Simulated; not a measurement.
# SrO (Fm-3m): Lu_Sr, q = 0, part 2 of 2

Wanted: the geometry of Lu_Sr at charge 0 in SrO (Fm-3m), and the states that it brings. We take a cell of 54 host atoms with 1 Sr taken out and 1 Lu put in.

Plane-wave PAW DFT, r2SCAN; relaxation and single points of a defect supercell.

So far: Set-up; Geometry, r2SCAN.

## 3. Levels and charges at this geometry

Level of this step: plane-wave PAW DFT, r2SCAN; single point of a neutral defect supercell on the structure relaxed with r2SCAN; PAW set soft_1.

Defect states can disperse in a cell of this size, so the energy is taken again at a 2×2×2 shifted mesh, on the relaxed structure. This run also reports how far each state near the gap is spread, and the spin density at the nuclei.

The sampling is now a 2×2×2 shifted mesh.

Input file q0_M1.point/input.yaml:

```yaml
crystal:
  checkpoint: "../q0_M1.relax.run"
  host: checkpoint
basis:
  ecutwfc: 500
  xc_grid: 2
hamiltonian:
  xc: r2scan
  pseudopotentials: { kind: paw, paw: { folder: soft_1 } }
kpoints:
  mp_grid: { grid: [2, 2, 2], shift: [0.5, 0.5, 0.5] }
magnetization:
  spin_polarized: true
  initial_magnetization: 1
  spin_locking: { lock_magnetization: hard }
scf:
  occupations: { method: fermi_dirac, width: 0.01 }
  max_iter: 100
output:
  forces: true
  eigenvalues: true
  charged_corrections:
    epsilon: 3.86
    static_epsilon: 21.43
    defect_position: [0.5, 0.5, 0.5]
  eigenstates: { localisation: true }
  populations: true
  efg: {}
checkpoint:
  read: "../q0_M1.relax.run"
  write: "../q0_M1.point.run"
  compress: false
  write_wavefunctions: false
  write_every: 100000
```

Launch:

```bash
dft run input.yaml --threads 4 --pin off --max-ram 15073MiB --backend cpu --events-out ev --progress --plain --runs-dir out
```

Numbers of over 12 decimals in the logs are rounded to 6 here.

The log of the run:

```text
[...]
crystal.checkpoint: the structure is that of <dir>, a `relax` run, at its step 5: its result, under r2scan at a charge of 0 e; 54 atoms read, 0 with a starting moment; crystal.structure_sha256 for this input is
Lu: projections on atomic orbitals take those of the free atom [Kr 4d10] 4f14 5s2 5p6 5d1 6s2, of charge +0.00 (hamiltonian.pseudopotentials.projection_atoms); the dataset's partial waves leave at most 4.6e-5 of an orbital's norm unspanned inside its sphere
Sr, Lu: output.efg is read without spin–orbit coupling, which moves field gradients at and beside such atoms by some per cent and up to a factor of two; PAW files take it under magnetization.noncollinear and magnetization.spin_orbit
[...]
Crystal: 54 atoms, lattice volume = 927.516 Å³
Basis set: ecut = 500 eV, 23505 PW (Γ), exchange–correlation on 160×160×160 points (8 copies of the dense FFT grid, shifted against one another)
Bands: 278, of which v1, the nominal top of the filled ones, is band 224 counted from 1 (223 counted from 0)
Symmetry: 1 space group operations
[...]
k-points: 4 of 8 (time reversal used)
[...]
Stability of the state it starts from, as read at its close in the collinear treatment: not read, because the mixer in use, unlike msr1, does not test its closes by its own steps (another_mixer); its run was given moments
Starting moments: Σ|m| = 1 μB on 54 of 54 sites; this step starts from the density that it was given
[...]
SCF iter  10: F=-122619.915234 eV  HF=-122619.915234 eV  |F-HF|=2.78e-9  |Δ(HF+E_count)|=   3.56e-8  Δρ=7.99e-7 (↑7.98e-7 ↓7.99e-7)  dr2=1.08e-8  dr2_τ=3.16e-10  dr2_m=5.12e-11  M=1.000 μB ∫|m|=1.143 μB  ethr=1.42e-11  ⟨swp⟩=4.0  Hψ=6292  notcnv=0
SCF 1 converged in 10 iterations: F = -122619.915234 eV  dr2 = 1.08e-8
[...]
this state was not tested for a lower state beside it, because the mixer in use, unlike msr1, does not test its closes by its own steps (another_mixer; see scf.mixing.algorithm and scf.lower_state_search)
SCF converged after 10 iterations
Magnetization: 1.0000 μB (224.0000 up, 223.0000 down)
Absolute magnetization: 1.1376 μB (∫|ρ↑−ρ↓|, with the PAW one-centre terms)
[...]
Per-site moments (μB) at R_I (Å): [(0.00824962, 1.063355), (-0.00154763, 1.059516), (0.00869278, 1.063723), [... 51 left out ...]
Free energy (F): -122619.915234 eV
[...]
Internal energy: -122619.913287 eV  (E = F + TS)
E sigma→0 (E₀):  -122619.914260 eV
Entropy (-TS):   -0.001946 eV (-0.036 meV/atom)
Fermi energy:    11.717317 (↑ 11.815385, ↓ 9.596620) eV
[...]
--- Forces (eV/Å), atoms counted from 1 ---
  atom   1  Sr    -0.00484117    -0.00073843    -0.00576701
  atom   2  O     -0.00043259    -0.00443908     0.00748049
  [... 8 atoms left out ...]
  atom  11  Sr     0.00824325     0.00229531    -0.01453445
  [... 3 atoms left out ...]
  atom  15  Sr     0.00643683     0.00024462    -0.00319563
  [... 7 atoms left out ...]
  atom  23  Sr    -0.00247568     0.00561032    -0.00494910
  [... 3 atoms left out ...]
  atom  27  Lu    -0.00658396     0.00784875     0.00018962
  [... 2 atoms left out ...]
  atom  30  O     -0.01718038     0.02824469    -0.01349726
  [... 3 atoms left out ...]
  atom  34  O      0.03303819    -0.02013191    -0.02109575
  [... 1 atom left out ...]
  atom  36  O      0.01470661    -0.03397416     0.02375463
  [... 9 atoms left out ...]
  atom  46  O     -0.01881795    -0.01944164     0.03481425
  [... 1 atom left out ...]
  atom  48  O      0.02667389     0.01939551    -0.03660896
  [... 3 atoms left out ...]
  atom  52  O     -0.03146721     0.02002943     0.01426262
  [... 2 atoms left out ...]
  max |Σ_I F_I| component: 7.91e-4 eV/Å
--- PAW observables at the nuclei: V_zz in 10²¹ V/m², potentials from the cell's mean, atoms counted from 1 ---
  [... 20 lines on atoms farther from the defect left out ...]
  atom  11  Sr V_zz =    +3.240645   η = 0.2477   by run symmetry: allowed
            electrostatic potential = -5511.389896 V   contact ρ = 414135.533884 e/Å³   contact ρ_s (e/Å³): all electrons -0.042331, valence -0.049902
  [... 6 lines on atoms farther from the defect left out ...]
  atom  15  Sr V_zz =    +3.223238   η = 0.3723   by run symmetry: allowed
[...]
atom  23  Sr V_zz =    +3.241173   η = 0.3390   by run symmetry: allowed
[...]
atom  27  Lu V_zz =    +0.213312   η = 0.8308   by run symmetry: allowed
[...]
atom  30  O  V_zz =    +1.732292   η = 0.0677   by run symmetry: allowed
[...]
atom  34  O  V_zz =    +1.744138   η = 0.0679   by run symmetry: allowed
[...]
atom  36  O  V_zz =    +1.740418   η = 0.0777   by run symmetry: allowed
[...]
atom  46  O  V_zz =    +1.746052   η = 0.0661   by run symmetry: allowed
[...]
atom  48  O  V_zz =    +1.736556   η = 0.0597   by run symmetry: allowed
[...]
atom  52  O  V_zz =    +1.751219   η = 0.0644   by run symmetry: allowed
[...]
--- Band table (eV; the first three rows and the last of 8) ---
[...]
[... further k-points left out ...]
--- Löwdin populations: 54 sites ---
  site symbol       q [e]    m [muB]
     0     Sr      8.3317     0.0009
     1      O      7.3648    -0.0030
  [... 8 atoms left out ...]
    10     Sr      8.3158     0.0021
  [... 3 atoms left out ...]
    14     Sr      8.3173     0.0024
  [... 7 atoms left out ...]
    22     Sr      8.3172     0.0024
  [... 3 atoms left out ...]
    26     Lu     24.2135     0.0466
  [... 2 atoms left out ...]
    29      O      7.1994    -0.0016
  [... 3 atoms left out ...]
    33      O      7.1987    -0.0016
  [... 1 atom left out ...]
    35      O      7.1992    -0.0016
  [... 9 atoms left out ...]
    45      O      7.1990    -0.0016
  [... 1 atom left out ...]
    47      O      7.1990    -0.0016
  [... 3 atoms left out ...]
    51      O      7.1995    -0.0016
  [... 2 atoms left out ...]
  spilling = 0.018672 (of n_electrons = 447.000000)
```

Elapsed: 4.9 min, on 4 threads of Arm Neoverse V2, shared host; peak memory 6.7 GiB.

In the SCF lines HF is the Harris–Foulkes energy and dr2 the Hartree energy of the density residual, in eV; the loop may stop once dr2 is under the threshold and the program's other checks hold. Hψ counts applications of the Hamiltonian.

Under r2SCAN at a 2×2×2 shifted mesh the largest force component on this structure is 0.06 eV/Å.

From eigenstates.tsv, first k-point; energies on the run's zero. The participation number counts the atoms that a state is spread over, of 54; bands count from 0.

| spin | band | energy (eV) | occupation | participation | largest share on | share |
| --- | --- | --- | --- | --- | --- | --- |
| down | 217 | 7.452 | 1.00 | 22.6 | O50 | 0.07 |
| down | 218 | 7.461 | 1.00 | 19.2 | O28 | 0.11 |
| down | 219 | 7.464 | 1.00 | 19.4 | O10 | 0.08 |
| down | 220 | 7.466 | 1.00 | 19.4 | O54 | 0.11 |
| down | 221 | 7.558 | 1.00 | 24.5 | O54 | 0.06 |
| down | 222 | 7.559 | 1.00 | 24.2 | O28 | 0.06 |
| down | 223 | 11.852 | 0.00 | 47.3 | Sr17 | 0.03 |
| down | 224 | 11.877 | 0.00 | 47.6 | Sr5 | 0.03 |
| down | 225 | 11.930 | 0.00 | 47.6 | Sr13 | 0.03 |
| down | 226 | 12.365 | 0.00 | 52.1 | Sr15 | 0.03 |
| down | 227 | 12.369 | 0.00 | 49.2 | Sr51 | 0.03 |
| up | 218 | 7.462 | 1.00 | 19.2 | O28 | 0.11 |
| up | 219 | 7.465 | 1.00 | 19.3 | O10 | 0.08 |
| up | 220 | 7.467 | 1.00 | 19.5 | O54 | 0.11 |
| up | 221 | 7.559 | 1.00 | 24.6 | O54 | 0.06 |
| up | 222 | 7.561 | 1.00 | 24.3 | O28 | 0.06 |
| up | 223 | 11.796 | 0.87 | 47.2 | Sr17 | 0.03 |
| up | 224 | 11.834 | 0.13 | 47.4 | Sr5 | 0.03 |
| up | 225 | 11.891 | 0.00 | 47.4 | Sr13 | 0.03 |
| up | 226 | 12.325 | 0.00 | 52.5 | Sr13 | 0.02 |
| up | 227 | 12.333 | 0.00 | 48.3 | Sr35 | 0.03 |
| up | 228 | 12.335 | 0.00 | 47.5 | Sr19 | 0.03 |

Löwdin populations of the atoms near the centre, and their excess over far atoms of the same element, which can also hold differences between inequivalent host sites (the log counts sites from 0):

| atom | distance from the centre (Å) | electrons | excess |
| --- | --- | --- | --- |
| Lu27 | 0.00 | 24.214 | - |
| O34 | 2.33 | 7.199 | -0.173 |
| O36 | 2.33 | 7.199 | -0.172 |
| O30 | 2.33 | 7.199 | -0.172 |
| O48 | 2.33 | 7.199 | -0.172 |
| O46 | 2.33 | 7.199 | -0.172 |
| O52 | 2.33 | 7.199 | -0.172 |
| Sr11 | 3.63 | 8.316 | -0.015 |

The atoms' spheres hold 0.24 of the 1 μB, none over 0.02 μB.

Contact couplings A = (2/3) μ0 ge μB gN μN ρs / (2S h), for each element's most abundant magnetic isotope:

| atom | isotope | distance from the centre (Å) | contact spin density (e/Å³) | A (MHz) |
| --- | --- | --- | --- | --- |
| Lu27 | 175Lu | 0.00 | -0.121 | -9.2 |
| Sr37 | 87Sr | 5.17 | -0.0894 | 2.6 |
| Sr5 | 87Sr | 5.16 | -0.0894 | 2.6 |
| Sr17 | 87Sr | 5.17 | -0.0893 | 2.6 |
| Sr41 | 87Sr | 5.17 | -0.0893 | 2.6 |
| Sr13 | 87Sr | 5.17 | -0.0892 | 2.6 |
| Sr49 | 87Sr | 5.17 | -0.0892 | 2.6 |
| Sr3 | 87Sr | 6.31 | -0.0634 | 1.8 |
| Sr51 | 87Sr | 6.31 | -0.0634 | 1.8 |
| Sr47 | 87Sr | 6.31 | -0.0633 | 1.8 |

From the caveats of place-levels on the r2SCAN run of this state at a 2×2×2 shifted mesh, each cut to its opening words:

- charge 0 (1 μB): a band-filling correction moves a carrier to the host's band edge, which changes its energy by -0.113 eV
- charge 0 (1 μB): its alignment with the host at atomic sites is doubtful: the cell is too small to show whether the defect's potential has decayed: take a larger one
- charge 0 (1 μB): its moments are held at its close (magnetization.spin_locking), by a field of 0.089 eV a Bohr magneton, and its energy and levels are of the state that this [...]
- charge 0 (1 μB): flagged: stability check not made

## 4. What came out

```yaml
charge: 0
total_moment: 1.00 μB, locked in the input
energy_gained_in_the_first_finished_relaxation_of_this_state_as_set_up: 1.72 eV, from the randomly displaced start
largest_displacement_from_the_ideal_sites: 0.25 Å
neighbours_of_lu27: O 2.33, O 2.33, O 2.33, O 2.33, O 2.33, O 2.33 Å
move_of_lu27_off_its_site: 0.00 Å
states_at_the_filling_edge: filled in part
```

What this shows: At charge 0 the cell relaxes by 1.72 eV from its start (a figure that depends in part on that start) in its first finished relaxation; after the last one (r2SCAN) atoms stand up to 0.25 Å from the ideal sites. place-levels (r2SCAN) holds charge 0 at 1 μB, and puts (+1/0) at 3.84 eV (with band filling) and (0/−1) at 3.86 eV (with band filling) above the valence top, with a gap of 3.80 eV. The energy fell by 1.718 eV from the randomly displaced start; against the sites as typed, O34 ends farthest off, by 0.25 Å, once the mean shift is taken out. Under r2SCAN at a 2×2×2 shifted mesh, some levels at the filling edge are filled in part, under a smearing of 0.01 eV. Under r2SCAN at a 2×2×2 shifted mesh, the place-levels run that reads this state adds a band-filling term of -0.11 eV, which it does where it finds carriers beyond a band edge of the host. Under r2SCAN the spin or a carrier reads as spread out; as far as it is, those hyperfine couplings shrink as the cell grows and aren't those of a centre alone. What this leaves open: r2SCAN makes the gap too small and tends to spread out bound carriers; spin–orbit coupling, which can matter with heavy atoms, is left out.

[Logs are printed without paths, hosts, clocks, repeated set-up lines and the standing remarks that a program may print on its own settings, such as how far it seeks lower states.]

[Hosts, paths, dates, database ids (printed as entryN), source tags and the programs' standing remarks are cut or masked in the printed files.]

[A defect's name tells the site on which it was built; relaxed atoms can leave that site.]

[For some hosts the program warned that the k-mesh of the response run may be too coarse for force constants and the static dielectric constant; such warnings are not shown here.]
